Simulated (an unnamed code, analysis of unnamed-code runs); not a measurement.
# The substitutional impurity La_B in MgB2C2 (Pnnm) at charge −1

One charge state (−1) of a substitutional impurity in MgB2C2 (Pnnm), run in a cell of 60 host atoms with 1 B taken out and 1 La put in.

Program: the unnamed code. Level of theory: plane-wave PAW DFT, PBEsol; relaxation and single points of a defect supercell at fixed charge in a uniform background. Results are calculated unless marked as measured.

## (1) Set-up

The cell holds 60 atoms: 12 Mg, 23 B, 24 C and 1 La. Cell: a = 8.528 Å, b = 8.528 Å, c = 8.298 Å, α = 90.0°, β = 90.0°, γ = 65.6°. It derives from MgB2C2 (space group Pnnm). Nearest the centre at fractional (0.307, 0.423, 0.500): La25 at 0.00 Å, C35 at 1.57 Å, C57 at 1.59 Å, C37 at 1.59 Å, Mg21 at 2.42 Å, Mg44 at 2.44 Å, Mg24 at 2.44 Å, B51 at 2.71 Å. The cell carries charge −1.

The host's dielectric constants go in as inputs: (10.49, 6.47, 9.36) for the electrons alone, (15.97, 10.30, 13.23) with the ions, from a response run on this crystal (DFPT, PBEsol) at that run's own cell.

The cell's shortest repeat is 8.3 Å.

The total moment is held at 1 μB.

## (2) Relaxing the atoms, PBEsol

Each atom starts 0.05 Å or so off its site in a random direction: a symmetric start keeps its symmetry, and would miss off-centre moves and Jahn–Teller distortions. Forces are taken at the zone centre alone. The cell holds 1 electron more than the neutral one, with a uniform background that keeps it neutral on the whole. The electron count is odd, so at least one spin is unpaired; this run locks the moment at 1 μB.

Contents of qm1_M1.relax_smeared/input.yaml:

```yaml
crystal:
  lattice:
    - [4.61713647, 7.17054466, 0.0]
    - [-4.61713647, 7.17054466, 0.0]
    - [0.0, 0.0, 8.29776874]
  atoms:
    - { symbol: Mg, position: [0.0, 0.5, 0.16666667] }
    - { symbol: Mg, position: [0.5, 0.0, 0.16666667] }
    - { symbol: Mg, position: [0.0, 0.0, 0.0] }
    - { symbol: Mg, position: [0.5, 0.5, 0.0] }
    - { symbol: B, position: [0.30686821, 0.42273103, 0.16666667] }
    - { symbol: B, position: [0.80686821, 0.92273103, 0.16666667] }
    - { symbol: B, position: [0.19313179, 0.07726897, 0.16666667] }
    - { symbol: B, position: [0.69313179, 0.57726897, 0.16666667] }
    - { symbol: B, position: [0.42273103, 0.80686821, 0.0] }
    - { symbol: B, position: [0.92273103, 0.30686821, 0.0] }
    - { symbol: B, position: [0.07726897, 0.69313179, 0.0] }
    - { symbol: B, position: [0.57726897, 0.19313179, 0.0] }
    - { symbol: C, position: [0.002565, 0.21825059, 0.16666667] }
    - { symbol: C, position: [0.502565, 0.71825059, 0.16666667] }
    - { symbol: C, position: [0.497435, 0.28174941, 0.16666667] }
    - { symbol: C, position: [0.997435, 0.78174941, 0.16666667] }
    - { symbol: C, position: [0.21825059, 0.502565, 0.0] }
    - { symbol: C, position: [0.71825059, 0.002565, 0.0] }
    - { symbol: C, position: [0.28174941, 0.997435, 0.0] }
    - { symbol: C, position: [0.78174941, 0.497435, 0.0] }
    - { symbol: Mg, position: [0.0, 0.5, 0.5] }
    - { symbol: Mg, position: [0.5, 0.0, 0.5] }
    - { symbol: Mg, position: [0.0, 0.0, 0.33333333] }
    - { symbol: Mg, position: [0.5, 0.5, 0.33333333] }
    - { symbol: La, position: [0.30686821, 0.42273103, 0.5] }
    - { symbol: B, position: [0.80686821, 0.92273103, 0.5] }
    - { symbol: B, position: [0.19313179, 0.07726897, 0.5] }
    - { symbol: B, position: [0.69313179, 0.57726897, 0.5] }
    - { symbol: B, position: [0.42273103, 0.80686821, 0.33333333] }
    - { symbol: B, position: [0.92273103, 0.30686821, 0.33333333] }
    - { symbol: B, position: [0.07726897, 0.69313179, 0.33333333] }
    - { symbol: B, position: [0.57726897, 0.19313179, 0.33333333] }
    - { symbol: C, position: [0.002565, 0.21825059, 0.5] }
    - { symbol: C, position: [0.502565, 0.71825059, 0.5] }
    - { symbol: C, position: [0.497435, 0.28174941, 0.5] }
    - { symbol: C, position: [0.997435, 0.78174941, 0.5] }
    - { symbol: C, position: [0.21825059, 0.502565, 0.33333333] }
    - { symbol: C, position: [0.71825059, 0.002565, 0.33333333] }
    - { symbol: C, position: [0.28174941, 0.997435, 0.33333333] }
    - { symbol: C, position: [0.78174941, 0.497435, 0.33333333] }
    - { symbol: Mg, position: [0.0, 0.5, 0.83333333] }
    - { symbol: Mg, position: [0.5, 0.0, 0.83333333] }
    - { symbol: Mg, position: [0.0, 0.0, 0.66666667] }
    - { symbol: Mg, position: [0.5, 0.5, 0.66666667] }
    - { symbol: B, position: [0.30686821, 0.42273103, 0.83333333] }
    - { symbol: B, position: [0.80686821, 0.92273103, 0.83333333] }
    - { symbol: B, position: [0.19313179, 0.07726897, 0.83333333] }
    - { symbol: B, position: [0.69313179, 0.57726897, 0.83333333] }
    - { symbol: B, position: [0.42273103, 0.80686821, 0.66666667] }
    - { symbol: B, position: [0.92273103, 0.30686821, 0.66666667] }
    - { symbol: B, position: [0.07726897, 0.69313179, 0.66666667] }
    - { symbol: B, position: [0.57726897, 0.19313179, 0.66666667] }
    - { symbol: C, position: [0.002565, 0.21825059, 0.83333333] }
    - { symbol: C, position: [0.502565, 0.71825059, 0.83333333] }
    - { symbol: C, position: [0.497435, 0.28174941, 0.83333333] }
    - { symbol: C, position: [0.997435, 0.78174941, 0.83333333] }
    - { symbol: C, position: [0.21825059, 0.502565, 0.66666667] }
    - { symbol: C, position: [0.71825059, 0.002565, 0.66666667] }
    - { symbol: C, position: [0.28174941, 0.997435, 0.66666667] }
    - { symbol: C, position: [0.78174941, 0.497435, 0.66666667] }
  host:
    repeats: [1, 1, 3]
    atoms:
      - { symbol: Mg, position: [0.0, 0.5, 0.5] }
      - { symbol: Mg, position: [0.5, 0.0, 0.5] }
      # ... 18 more atoms of the perfect host
total_charge: -1
basis:
  ecutwfc: 420
  xc_grid: 2
hamiltonian:
  xc: pbesol
  pseudopotentials: { kind: paw, paw: { folder: soft_1 }, xc_functional: pbe }
kpoints:
  mp_grid: { grid: [1, 1, 1] }
magnetization:
  spin_polarized: true
  initial_magnetization: 1
  spin_locking: { lock_magnetization: hard }
scf:
  occupations: { method: fermi_dirac, width: 0.01 }
  max_iter: 60
output:
  forces: true
  charged_corrections:
    epsilon: [10.49, 6.47, 9.36]
    static_epsilon: [15.97, 10.3, 13.23]
    defect_position: [0.306868, 0.422731, 0.5]
relax:
  f_tol: 0.01
  max_steps: 80
  random_displacement: { amplitude: 0.05, seed: 7108 }
checkpoint:
  write: "../qm1_M1.relax_smeared.run"
  compress: false
  write_wavefunctions: true
  write_every: 100000
```

The run is started by

```console
> dft run input.yaml --threads 4 --pin off --max-ram 7536MiB --backend cpu --events-out ev --progress --plain --runs-dir out
```

Numbers of over 12 decimals in the logs are rounded to 6 here.

What it wrote:

```text
[... repeated set-up lines and file paths are left out, and long positions are rounded to six places ...]
Warning: where an SCF of this run starts from atoms to list the orders of its open shells, La (site 24, from 0) starts with 0.12 μB on its 4f shell, in the place of the 0.02 μB that the deck gives it: an open f shell starts with all that it can hold by Hund's [...]
Engine: dft, aarch64-unknown-linux-gnu
Pseudopotentials: kind: paw
Pseudopotential: Mg, paw, valence charge 10, recommended cutoff 420 eV (normal), soft_1/Mg.paw
Pseudopotential: B, paw, valence charge 3, recommended cutoff 420 eV (normal), soft_1/B.paw
Pseudopotential: C, paw, valence charge 4, recommended cutoff 420 eV (normal), soft_1/C.paw
Pseudopotential: La, paw, valence charge 11, recommended cutoff 420 eV (normal), soft_1/La.paw
Functional definition: PBEsol
  exchange = pbesol_x
  correlation = pbesol_c
Crystal: 60 atoms, lattice volume = 549.435 Å³
Basis set: ecut = 420 eV, 10723 PW (Γ), exchange–correlation on 120×120×120 points (8 copies of the dense FFT grid, shifted against one another)
Bands: 209, of which v1, the nominal top of the filled ones, is band 149 counted from 1 (148 counted from 0)
Symmetry: 1 space group operations
k-points: 1
Non-local potential: Mg, projectors of the file, l = 0: 3, l = 1: 2, l = 2: 1
Non-local potential: B, projectors of the file, l = 0: 2, l = 1: 2, l = 2: 1
Non-local potential: C, projectors of the file, l = 0: 2, l = 1: 2, l = 2: 1
Non-local potential: La, projectors of the file, l = 0: 3, l = 1: 2, l = 2: 2, l = 3: 3
PAW form: soft (Blöchl's): semilocal exchange-correlation on the pseudo side does not see the compensation charge
PAW frozen core: Mg, regenerated for the run's functional, and the local potential with it (the file was generated under x = pbe(κ = 0.804, μ = 0.219515), c = pbe(β = 0.066725))
PAW frozen core: B, regenerated for the run's functional, and the local potential with it (the file was generated under x = pbe(κ = 0.804, μ = 0.219515), c = pbe(β = 0.066725))
PAW frozen core: C, regenerated for the run's functional, and the local potential with it (the file was generated under x = pbe(κ = 0.804, μ = 0.219515), c = pbe(β = 0.066725))
PAW frozen core: La, regenerated for the run's functional, and the local potential with it (the file was generated under x = pbe(κ = 0.804, μ = 0.219515), c = pbe(β = 0.066725))
PAW one-centre angular grid: Mg, 110 points (default); XC on 64 Gauss nodes
PAW one-centre angular grid: B, 110 points (default); XC on 64 Gauss nodes
PAW one-centre angular grid: C, 110 points (default); XC on 64 Gauss nodes
PAW one-centre angular grid: La, 590 points (default); XC on 64 Gauss nodes
Initial density: superposition of atomic densities (chi_scale 0.1, normalization cell, long waves kept (reshape's long-wave potential 0.14 eV rms))
Starting moments: Σ|m| = 1 μB on 60 of 60 sites
Initial wavefunctions: pseudopotential atomic-orbital guess
Functional: x = pbesol(κ = 0.804, μ = 0.123457), c = pbesol(β = 0.046)
SCF iter   1: F=—  HF=-38254.605928 eV  |F-HF|=—  |Δ(HF+E_count)|=         —  Δρ=1.72e-1 (↑1.71e-1 ↓1.72e-1)  dr2=1.44e3  dr2_m=3.30e-2  M=1.000 μB ∫|m|=1.043 μB  β_m=0.30  ethr=3.10e-3  ⟨swp⟩=5.5  Hψ=1694  notcnv=0  defer=75
preconditioner: auto → Kerker (q_TF=auto, 2.462 Å⁻¹)  [metal: Δε(μ)=0.007 eV  Ē_g=11.477 eV  σ=0.010 eV  W_gap=0.17  n_scr=148 (ndim 8)  ℏωp=22.0 eV  f_vac=0.000  D(μ)=48.80/eV (n_scr^D=594)]
spin=Collinear: Kerker preconditioning applied to the charge; magnetization (m = ρ↑ − ρ↓) channel mixes plain (no charge-response kernel on spin).
SCF iter   2: F=—  HF=-38321.609437 eV  |F-HF|=—  |Δ(HF+E_count)|=    6.70e1  Δρ=6.16e-2 (↑6.16e-2 ↓5.99e-2)  dr2=8.89e1  dr2_m=4.32e-2  M=1.000 μB ∫|m|=1.039 μB  β_m=0.27  ethr=3.10e-3  ⟨swp⟩=6.0  Hψ=1077  notcnv=0  defer=108
SCF iter   3: F=—  HF=-38389.328840 eV  |F-HF|=—  |Δ(HF+E_count)|=    6.77e1  Δρ=4.90e-2 (↑4.90e-2 ↓4.78e-2)  dr2=5.74e1  dr2_m=2.05e-2  M=1.000 μB ∫|m|=1.016 μB  β_m=0.64  ethr=3.10e-3  ⟨swp⟩=3.0  Hψ=707  notcnv=0  defer=108
SCF iter   4: F=—  HF=-38503.598453 eV  |F-HF|=—  |Δ(HF+E_count)|=    1.14e2  Δρ=1.37e-2 (↑1.37e-2 ↓1.35e-2)  dr2=5.51e0  dr2_m=3.14e-2  M=1.000 μB ∫|m|=1.086 μB  β_m=0.80  ethr=3.10e-3  ⟨swp⟩=3.5  Hψ=909  notcnv=0  defer=108
SCF iter   5: F=—  HF=-38505.898771 eV  |F-HF|=—  |Δ(HF+E_count)|=    2.30e0  Δρ=7.24e-3 (↑5.94e-3 ↓7.24e-3)  dr2=2.22e0  dr2_m=1.75e-2  M=1.000 μB ∫|m|=1.104 μB  β_m=0.84  ethr=1.85e-3  ⟨swp⟩=3.0  Hψ=705  notcnv=0  defer=108
SCF iter   6: F=—  HF=-38506.172543 eV  |F-HF|=—  |Δ(HF+E_count)|=   2.74e-1  Δρ=5.41e-3 (↑5.27e-3 ↓5.41e-3)  dr2=1.19e0  dr2_m=1.95e-3  M=1.000 μB ∫|m|=1.125 μB  β_m=0.88  ethr=7.47e-4  ⟨swp⟩=2.5  Hψ=433  notcnv=0  defer=108
SCF iter   7: F=—  HF=-38506.078719 eV  |F-HF|=—  |Δ(HF+E_count)|=         —  Δρ=2.54e-3 (↑2.43e-3 ↓2.54e-3)  dr2=1.33e-1  dr2_m=2.74e-3  M=1.000 μB ∫|m|=1.133 μB  β_m=0.88  ethr=3.99e-4  ⟨swp⟩=2.5  Hψ=562  notcnv=0  defer=108
Mixer restart at iter 7: flushing history
SCF iter   8: F=—  HF=-38506.105309 eV  |F-HF|=—  |Δ(HF+E_count)|=   2.66e-2  Δρ=4.84e-3 (↑2.08e-3 ↓4.84e-3)  dr2=7.25e-1  dr2_m=1.85e-2  M=1.000 μB ∫|m|=1.139 μB  β_m=0.49  ethr=4.47e-5  ⟨swp⟩=4.5  Hψ=695  notcnv=0  defer=108  recentre
SCF iter   9: F=—  HF=-38506.066582 eV  |F-HF|=—  |Δ(HF+E_count)|=   3.87e-2  Δρ=1.22e-3 (↑1.22e-3 ↓1.17e-3)  dr2=6.12e-2  dr2_m=3.36e-4  M=1.000 μB ∫|m|=1.131 μB  β_m=0.56  ethr=4.47e-5  ⟨swp⟩=4.0  Hψ=651  notcnv=0  defer=108
SCF iter  10: F=—  HF=-38506.061827 eV  |F-HF|=—  |Δ(HF+E_count)|=   4.75e-3  Δρ=7.50e-4 (↑2.87e-4 ↓7.50e-4)  dr2=2.72e-3  dr2_m=1.06e-3  M=1.000 μB ∫|m|=1.127 μB  β_m=0.78  ethr=2.06e-5  ⟨swp⟩=3.5  Hψ=674  notcnv=0  defer=108
SCF iter  11: F=—  HF=-38506.063141 eV  |F-HF|=—  |Δ(HF+E_count)|=   1.31e-3  Δρ=2.88e-4 (↑2.02e-4 ↓2.88e-4)  dr2=3.86e-4  dr2_m=2.48e-4  M=1.000 μB ∫|m|=1.129 μB  β_m=0.86  ethr=9.14e-7  ⟨swp⟩=2.5  Hψ=639  notcnv=0  defer=108
SCF iter  12: F=—  HF=-38506.063648 eV  |F-HF|=—  |Δ(HF+E_count)|=   5.07e-4  Δρ=2.42e-4 (↑1.65e-4 ↓2.42e-4)  dr2=2.26e-4  dr2_m=1.93e-4  M=1.000 μB ∫|m|=1.142 μB  β_m=0.93  ethr=1.30e-7  ⟨swp⟩=3.0  Hψ=704  notcnv=0  defer=108
SCF iter  13: F=—  HF=-38506.064486 eV  |F-HF|=—  |Δ(HF+E_count)|=   8.38e-4  Δρ=1.93e-4 (↑1.85e-4 ↓1.93e-4)  dr2=1.54e-4  dr2_m=1.64e-4  M=1.000 μB ∫|m|=1.201 μB  β_m=0.97  ethr=7.62e-8  ⟨swp⟩=3.0  Hψ=894  notcnv=0  defer=108
[...]
relax step   9: F+E_penalty+E_count = -38532.57204689 eV  Δ(F+E_penalty+E_count) = -5.552e-1 eV  max|allowed force component| = 3.677e-1 eV/Å  Δτ_max = 0.2000 Å  (5 SCF iters, dr2 threshold 1.00e-4 eV, accepted)
relax step  10: F+E_penalty+E_count = -38532.71553877 eV  Δ(F+E_penalty+E_count) = -1.435e-1 eV  max|allowed force component| = 6.541e-1 eV/Å  Δτ_max = 0.2000 Å  (6 SCF iters, dr2 threshold 1.58e-5 eV, accepted)
relax step  11: F+E_penalty+E_count = -38532.77168388 eV  Δ(F+E_penalty+E_count) = -5.615e-2 eV  max|allowed force component| = 2.087e-1 eV/Å  Δτ_max = 0.0873 Å  (5 SCF iters, dr2 threshold 5.00e-5 eV, accepted)
relax step  12: F+E_penalty+E_count = -38532.77266651 eV  Δ(F+E_penalty+E_count) = -9.826e-4 eV  max|allowed force component| = 2.972e-1 eV/Å  Δτ_max = 0.1327 Å  (6 SCF iters, dr2 threshold 4.43e-6 eV, accepted)
relax step  13: F+E_penalty+E_count = -38532.80275868 eV  Δ(F+E_penalty+E_count) = -3.009e-2 eV  max|allowed force component| = 1.053e-1 eV/Å  Δτ_max = 0.0454 Å  (5 SCF iters, dr2 threshold 8.99e-6 eV, accepted)
relax step  14: F+E_penalty+E_count = -38532.81300557 eV  Δ(F+E_penalty+E_count) = -1.025e-2 eV  max|allowed force component| = 1.100e-1 eV/Å  Δτ_max = 0.0798 Å  (6 SCF iters, dr2 threshold 1.39e-6 eV, accepted)
relax step  15: F+E_penalty+E_count = -38532.81792393 eV  Δ(F+E_penalty+E_count) = -4.918e-3 eV  max|allowed force component| = 5.726e-2 eV/Å  Δτ_max = 0.0368 Å  (5 SCF iters, dr2 threshold 1.52e-6 eV, accepted)
relax step  16: F+E_penalty+E_count = -38532.81911054 eV  Δ(F+E_penalty+E_count) = -1.187e-3 eV  max|allowed force component| = 1.836e-2 eV/Å  Δτ_max = 0.0070 Å  (5 SCF iters, dr2 threshold 8.88e-7 eV, accepted)
SCF iter   1: F=—  HF=-38532.819290 eV  |F-HF|=—  |Δ(HF+E_count)|=         —  Δρ=1.62e-4 (↑1.56e-4 ↓1.62e-4)  dr2=6.00e-4  dr2_m=5.78e-7  M=1.000 μB ∫|m|=1.236 μB  β_m=0.65  ethr=2.56e-6  ⟨swp⟩=4.5  Hψ=886  notcnv=0  defer=109
SCF iter   2: F=—  HF=-38532.819348 eV  |F-HF|=—  |Δ(HF+E_count)|=   5.82e-5  Δρ=5.64e-5 (↑5.39e-5 ↓5.64e-5)  dr2=4.04e-5  dr2_m=9.75e-8  M=1.000 μB ∫|m|=1.236 μB  β_m=0.58  ethr=2.02e-7  ⟨swp⟩=2.0  Hψ=553  notcnv=0  defer=109
SCF iter   3: F=—  HF=-38532.819343 eV  |F-HF|=—  |Δ(HF+E_count)|=   5.56e-6  Δρ=1.71e-5 (↑1.64e-5 ↓1.71e-5)  dr2=5.14e-6  dr2_m=1.20e-8  M=1.000 μB ∫|m|=1.236 μB  β_m=0.78  ethr=1.36e-8  ⟨swp⟩=2.0  Hψ=505  notcnv=0  defer=109
SCF iter   4: F=—  HF=-38532.819342 eV  |F-HF|=—  |Δ(HF+E_count)|=   5.42e-7  Δρ=2.18e-6 (↑2.13e-6 ↓2.18e-6)  dr2=1.12e-7  dr2_m=4.13e-10  M=1.000 μB ∫|m|=1.236 μB  β_m=0.84  ethr=1.73e-9  ⟨swp⟩=2.0  Hψ=619  notcnv=0  defer=109
SCF iter   5: F=-38532.819342 eV  HF=-38532.819342 eV  |F-HF|=6.91e-10  |Δ(HF+E_count)|=   2.95e-8  Δρ=6.69e-7 (↑6.62e-7 ↓6.69e-7)  dr2=1.23e-8  dr2_m=3.82e-11  M=1.000 μB ∫|m|=1.236 μB  ethr=3.37e-11  ⟨swp⟩=2.5  Hψ=1302  notcnv=0
SCF 17 converged in 5 iterations: F = -38532.819342 eV  dr2 = 1.23e-8
relax step  17: F+E_penalty+E_count = -38532.81934236 eV  Δ(F+E_penalty+E_count) = -2.318e-4 eV  max|allowed force component| = 9.752e-3 eV/Å  Δτ_max = 0.0025 Å  (5 SCF iters, accepted)
NSCF: frozen V_eff on 1 k-points
the band table was solved once a step of the walk had ended and its energy, with any forces and stress, was formed, with the checks that follow a solve (1841 applications of the Hamiltonian). They found nothing against the state; [...]
SCF converged after 5 iterations
Magnetization: 1.0000 μB (149.0000 up, 148.0000 down)
Absolute magnetization: 1.2380 μB (∫|ρ↑−ρ↓|, with the PAW one-centre terms)
Spin contamination: 0.0027 ħ² per cell (⟨S²⟩ above its minimum at these occupations)
Per-site moments (μB) at R_I (Å): [(0.00195346, 0.937244), (0.00286396, 0.953526), (-0.000201843, 0.938299), [... 57 left out ...]
Free energy (F): -38532.819342 eV
Harris-Foulkes:  -38532.819342 eV  (|F-HF|=6.91e-10)
Internal energy: -38532.819342 eV  (E = F + TS)
E sigma→0 (E₀):  -38532.819342 eV
Fermi energy:    9.825416 (↑ 9.956614, ↓ 9.622955) eV
--- Per-component energies (eV) ---
  E_band       = -3494.931923
  E_kinetic    = 4339.601557
  E_local      = -23130.729955  (includes V_loc(G=0)·N_el)
  E_nonlocal   = 3179.979680
  E_hartree    = 7901.210749
  E_xc         = -2366.969616
  E_vxc        = -2877.120322  (∫ρ·V_xc dr)
  E_paw        = -12829.776387  (= ΣΔE_a)
  E_vpaw       = -809.082620  (= ΣTr[D̂ρ^β])
  E_aug_tail   = -0.001042  (compensation charges beyond the density's cutoff)
  E_ewald      = -15627.854475
  E_core_change = 1.720147  (= ΣΔE_core)
  E_smearing   = -0.000000  (= −TS)
  E_closure    = 0.000000  (closes the sum)
  E_deformation_potential = -17.593388  (in the stress; not in F)
  Σ components = -38532.819342   (vs F -38532.819342, Δ=0.00e0)
--- Forces (eV/Å), atoms counted from 1 ---
  atom   1  Mg    -0.00197107     0.00137889    -0.00149653
  atom   2  Mg     0.00074409    -0.00122504    -0.00322990
  [... 18 atoms left out ...]
  atom  21  Mg     0.00068696     0.00232304     0.00239749
  [... 2 atoms left out ...]
  atom  24  Mg    -0.00105294     0.00405679    -0.00108569
  atom  25  La    -0.00250436    -0.00975101     0.00298265
  [... 5 atoms left out ...]
  atom  31  B     -0.00205420     0.00484495    -0.00532534
  atom  32  B      0.00222695     0.00626253     0.00127693
  [... 2 atoms left out ...]
  atom  35  C      0.00104083    -0.00511555     0.00089918
  [... 1 atom left out ...]
  atom  37  C     -0.00438370    -0.00620179     0.00354666
  [... 6 atoms left out ...]
  atom  44  Mg     0.00105332    -0.00528190     0.00176678
  [... 6 atoms left out ...]
  atom  51  B      0.00204240    -0.00361363    -0.00358870
  [... 5 atoms left out ...]
  atom  57  C      0.00052548    -0.00448321     0.00313765
  [... 3 atoms left out ...]
  max |Σ_I F_I| component: 4.73e-5 eV/Å
--- Charged-cell corrections in eV (Makov–Payne, q = -1.000 e, ε = [15.970, 10.300, 13.230]) ---
  F (periodic)     = -38532.819342  (uncorrected; the corrections below are reported, never added to it)
  E_corr1          = +0.193788  (monopole, q²α_M/2ε̄L, of the cell on which ε is isotropic)
  F Makov-Payne    = -38532.625554  (F + E_corr1; no measured alignment; for a localised charge, not one spread in a band: unchecked)
  no potential alignment in this run, which stands beside a crystal: run the host's input off dft write-host-input, and read the two finished runs by dft place-levels (neither reads a slab, a wire or a sheet, whose cell leaves a vacuum)
--- Band table (eV) ---
  k-point 0 ↑: bands = ["-66.4290", "-66.2665", "-66.2271", "-66.1395", [... 201 left out ...] "17.2087", "17.2932", "17.3427", "17.4195"]
  k-point 0 ↓: bands = ["-66.4290", "-66.2658", "-66.2269", "-66.1395", [... 201 left out ...] "17.2381", "17.3198", "17.3741", "17.4414"]
--- Relaxed structure (17 steps of the walk, 17 accepted, 0 SCFs on fresh bases) ---
  F+E_penalty+E_count = -38532.81934236 eV   max|allowed force component| = 9.752e-3 eV/Å
  atoms:
    - { symbol: Mg, position: [-0.004264, 0.514572, 0.167262] }
    - { symbol: Mg, position: [0.500128, -0.001081, 0.169779] }
    [... 18 atoms left out ...]
    - { symbol: Mg, position: [-0.038182, 0.557466, 0.504144] }
    [... 2 atoms left out ...]
    - { symbol: Mg, position: [0.489134, 0.503926, 0.334625] }
    - { symbol: La, position: [0.304293, 0.274459, 0.466858] }
    [... 5 atoms left out ...]
    - { symbol: B, position: [0.087582, 0.706868, 0.328227] }
    - { symbol: B, position: [0.610753, 0.198539, 0.334236] }
    [... 2 atoms left out ...]
    - { symbol: C, position: [0.577546, 0.289648, 0.499519] }
    [... 1 atom left out ...]
    - { symbol: C, position: [0.216381, 0.519578, 0.317452] }
    [... 6 atoms left out ...]
    - { symbol: Mg, position: [0.468378, 0.506093, 0.658497] }
    [... 6 atoms left out ...]
    - { symbol: B, position: [0.087166, 0.699217, 0.670330] }
    [... 5 atoms left out ...]
    - { symbol: C, position: [0.203570, 0.503008, 0.675028] }
    [... 3 atoms left out ...]
```

Run time: 1.8 min. Hardware: 4 threads of Arm Neoverse V1, shared host; peak memory 1 GiB; 6.7 min of CPU time.

(Part 1 of 2 ends here.)

[Logs are printed without paths, hosts, clocks, repeated set-up lines and the standing remarks that a program may print on its own settings, such as how far it seeks lower states.]

[Hosts, paths, dates, database ids (printed as entryN), source tags and the programs' standing remarks are cut or masked in the printed files.]

[A defect's name tells the site on which it was built; relaxed atoms can leave that site.]

[For some hosts the program warned that the k-mesh of the response run may be too coarse for force constants and the static dielectric constant; such warnings are not shown here.]
